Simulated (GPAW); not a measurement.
# Optical spectrum of CuI (Marshite), level by level

How far do the settings move the optical read-outs of CuI (Marshite)? The cell comes from an older database entry, whose edges can differ from later determinations, mostly by under a per cent.

Calculated with GPAW 26.7.0; DFT, PBE, plane-wave PAW (GPAW data sets), scalar-relativistic, RPA, optical limit.

This is a report of a sequence of runs, with most program output left out.

The database entry behind the starting cell differs from later determinations by our own check (about 0.15 % long (mineral sample)), so it need not match the best structure at ambient conditions.

### Step 1. The starting structure

The structure is cubic, space group F-43m (No. 216). The conventional cell has a = 6.063 Å, b = 6.063 Å, c = 6.063 Å, α = 90.00°, β = 90.00°, γ = 90.00°. Nearest to I lie 4 Cu at 2.63 Å. Nearest to Cu lie 4 I at 2.63 Å. Farther neighbours and most contacts between anions are not listed.

### Step 2. Ground state

First the ground state: is it a metal or has it a gap?

This step: DFT, PBE, plane-wave PAW (GPAW data sets), scalar-relativistic, ground state (GPAW 26.7.0).

Input file gs.py:

```python
from ase import Atoms
from ase.dft.bandgap import bandgap
from gpaw import GPAW, PW, FermiDirac

atoms = Atoms(['I', 'Cu'],
              cell=[[0.000000000000, 3.031500000000, 3.031500000000],
                    [3.031500000000, 0.000000000000, 3.031500000000],
                    [3.031500000000, 3.031500000000, 0.000000000000]],
              scaled_positions=[[0.000000000000, 0.000000000000, 0.000000000000],
                                [0.750000000000, 0.750000000000, 0.750000000000]],
              pbc=[True, True, True])
atoms.calc = GPAW(mode=PW(500), xc='PBE', kpts={'size': (6, 6, 6), 'gamma': True},
                  occupations=FermiDirac(0.05), maxiter=150, txt='gs.txt')
print('energy (eV)', atoms.get_potential_energy())
print('Fermi level (eV)', atoms.calc.get_fermi_level())
print('valence electrons', atoms.calc.get_number_of_electrons())
print('gap (eV)', bandgap(atoms.calc, output=None)[0])
print('direct gap (eV)', bandgap(atoms.calc, direct=True, output=None)[0])
atoms.calc.write('gs.gpw')
```

The run is started by

```console
> OMP_NUM_THREADS=1 python gs.py
```

Wall time 7.3 s (1 thread of Arm Neoverse V1, shared host); peak memory 0.14 GiB.

Numbers from this step:

- energy: -5.441 eV
- Fermi energy: 5.073 eV
- gap on the k-mesh: 1.137 eV
- direct gap on the mesh: 1.137 eV
- electrons: 18

There is a gap, 1.14 eV on this mesh (points off the mesh can give less), so no carriers' term is needed.

### Step 3. Bands for the response

The response needs many more empty bands than the density does.

This step: DFT, PBE, plane-wave PAW (GPAW data sets), scalar-relativistic, bands at fixed density (GPAW 26.7.0).

Input file nscf.py:

```python
from ase.dft.bandgap import bandgap
from gpaw import GPAW, FermiDirac

calc = GPAW('gs.gpw').fixed_density(kpts={'size': (10, 10, 10), 'gamma': True}, nbands=43, convergence={'bands': 37},
                                    occupations=FermiDirac(0.001), txt='nscf.txt')
print('gap (eV)', bandgap(calc, output=None)[0])
print('direct gap (eV)', bandgap(calc, direct=True, output=None)[0])
print('top band over the Fermi level (eV)', min(calc.get_eigenvalues(kpt=k)[36] for k in range(len(calc.get_ibz_k_points()))) - calc.get_fermi_level())
calc.write('full.gpw', mode='all')
```

The run is started by

```console
> OMP_NUM_THREADS=1 python nscf.py
```

Elapsed: 89 s, on 1 thread; peak memory 0.21 GiB.

### Step 4. Dielectric function, RPA

Transitions between filled and empty bands, summed over the zone, give the optical response, so mesh, band count and broadening shape it.

The induced potential is part of this response.

This step: DFT, PBE, plane-wave PAW (GPAW data sets), scalar-relativistic, RPA, optical limit (GPAW 26.7.0).

Input file df.py:

```python
from gpaw.response.df import DielectricFunction

df = DielectricFunction('full.gpw', frequencies={'type': 'nonlinear', 'domega0': 0.03, 'omega2': 8},
                        ecut=60,
                        eta=0.2,
                        nbands=37,
                        txt='df.txt')
for direction in ['x']:
    df.get_dielectric_function(xc='RPA', direction=direction, filename=f'df_{direction}.csv')
```

The run is started by

```console
> OMP_NUM_THREADS=1 python df.py
```

Wall time 11 s (1 thread); peak memory 0.3 GiB.

This step gave:

```
electronic dielectric constant ε∞, mean over x, y and z (by symmetry where fewer were run) : 6.073
```

Sum at mesh points, not converged in k; values under the direct gap are tails of Lorentzian lines. Table of Im ε, E ∥ x by photon energy; read off at these points:

```
photon energy (eV)  Im ε, E ∥ x
              0.00            0
              0.50        0.103
              1.00        0.491
              1.50        0.785
              2.00         1.28
              2.50         2.12
              3.00         3.29
              3.34         4.19
              3.50         3.71
              4.00         4.84
              4.50         6.11
              4.61         6.33
              5.00         4.05
              5.50         3.98
              6.00         5.46
              6.50         5.55
              7.00         6.74
              7.27         6.97
              7.50         5.77
              8.00         2.95
              8.50         3.02
              9.00         2.78
              9.50         3.13
             10.00         2.55
             10.50         2.12
             11.00         1.50
             11.50         1.23
             12.00         1.25
             12.50         1.09
             13.00         1.04
             13.50        0.942
             14.00        0.811
             14.50        0.703
             15.00        0.760
             15.50        0.677
             16.00        0.617
             16.50        0.552
             17.00        0.518
             17.50        0.614
             18.00        0.557
             18.50        0.452
             19.00        0.430
             19.50        0.365
             20.00        0.361
             20.50        0.352
             21.00        0.365
             21.50        0.356
```

### Step 5. ALDA kernel

ALDA on top of RPA lets exchange and correlation respond too.

This step: DFT, PBE, plane-wave PAW (GPAW data sets), scalar-relativistic, linear-response TDDFT with the ALDA kernel, optical limit (GPAW 26.7.0).

Edit df.py of step 4 so:

```diff
@@ -8,2 +8,2 @@
 for direction in ['x']:
-    df.get_dielectric_function(xc='RPA', direction=direction, filename=f'df_{direction}.csv')
+    df.get_dielectric_function(xc='ALDA', direction=direction, filename=f'df_{direction}.csv')
```

The run is started by

```console
> OMP_NUM_THREADS=1 python df.py
```

Run time: 13 s. Hardware: 1 thread; peak memory 0.69 GiB.

This step gave:

- electronic dielectric constant ε∞, mean over x, y and z (by symmetry where fewer were run): 6.315

The runs together. Table of Im ε by photon energy; read off at these points:

```
photon energy (eV)  base run  ALDA kernel
              0.00         0            0
              0.50     0.103        0.107
              1.00     0.491        0.508
              1.50     0.785        0.821
              2.00      1.28         1.35
              2.50      2.12         2.25
              3.00      3.29         3.48
              3.34      4.19         4.40
              3.50      3.71         3.83
              4.00      4.84         5.09
              4.50      6.11         6.24
              4.61      6.33         6.43
              5.00      4.05         4.16
              5.50      3.98         4.39
              6.00      5.46         6.28
              6.50      5.55         6.28
              6.87      6.73         7.62
              7.00      6.74         7.34
              7.27      6.97         7.12
              7.50      5.77         5.40
              8.00      2.95         2.91
              8.50      3.02         3.12
              9.00      2.78         2.91
              9.50      3.13         3.25
             10.00      2.55         2.50
             10.50      2.12         2.06
             11.00      1.50         1.44
             11.50      1.23         1.22
             12.00      1.25         1.27
             12.50      1.09         1.07
             13.00      1.04         1.03
             13.50     0.942        0.935
             14.00     0.811        0.812
             14.50     0.703        0.713
             15.00     0.760        0.777
             15.50     0.677        0.670
             16.00     0.617        0.603
             16.50     0.552        0.548
             17.00     0.518        0.519
             17.50     0.614        0.623
             18.00     0.557        0.522
             18.50     0.452        0.432
             19.00     0.430        0.416
             19.50     0.365        0.358
             20.00     0.361        0.359
             20.50     0.352        0.358
             21.00     0.365        0.365
             21.50     0.356        0.342
```

ε∞ goes from 6.07 to 6.31, at about the same cost with the bands' step included (this step alone took 13 s, against 11 s).

### Step 6. Outcome

* electronic dielectric constant ε∞, mean over x, y and z (by symmetry where fewer were run) (RPA): 6.07

In words: ε∞ moves in “ALDA kernel” (+4 %). On the mesh the gap is 1.14 eV and the least direct gap 1.14 eV. In the base spectrum excitons and phonon-assisted transitions are missing; PBE gaps are as a rule too small, which pulls the onset down and ε∞ up. Spin-orbit coupling is left out although heavy atoms are present. In this version of GPAW the matrix elements of the optical limit are incomplete, which can lower ε − 1 by up to a tenth where first-row anions or d states rule, and shift it by more in d metals. In the base run the sum runs over mesh points 0.18 Å⁻¹ apart with no interpolation, so peaks are partly noise of the mesh; over so small a direct gap single mesh points weigh heavily, so ε∞, n and their changes from run to run can be far off.

[Machine, clock and banner lines and Python warnings are left out of the logs.]

[Logs are printed without paths, hosts, clocks, repeated set-up lines and the standing remarks that a program may print on its own settings, such as how far it seeks lower states.]

[Hosts, paths, dates, database ids (printed as entryN), source tags and the programs' standing remarks are cut or masked in the printed files.]
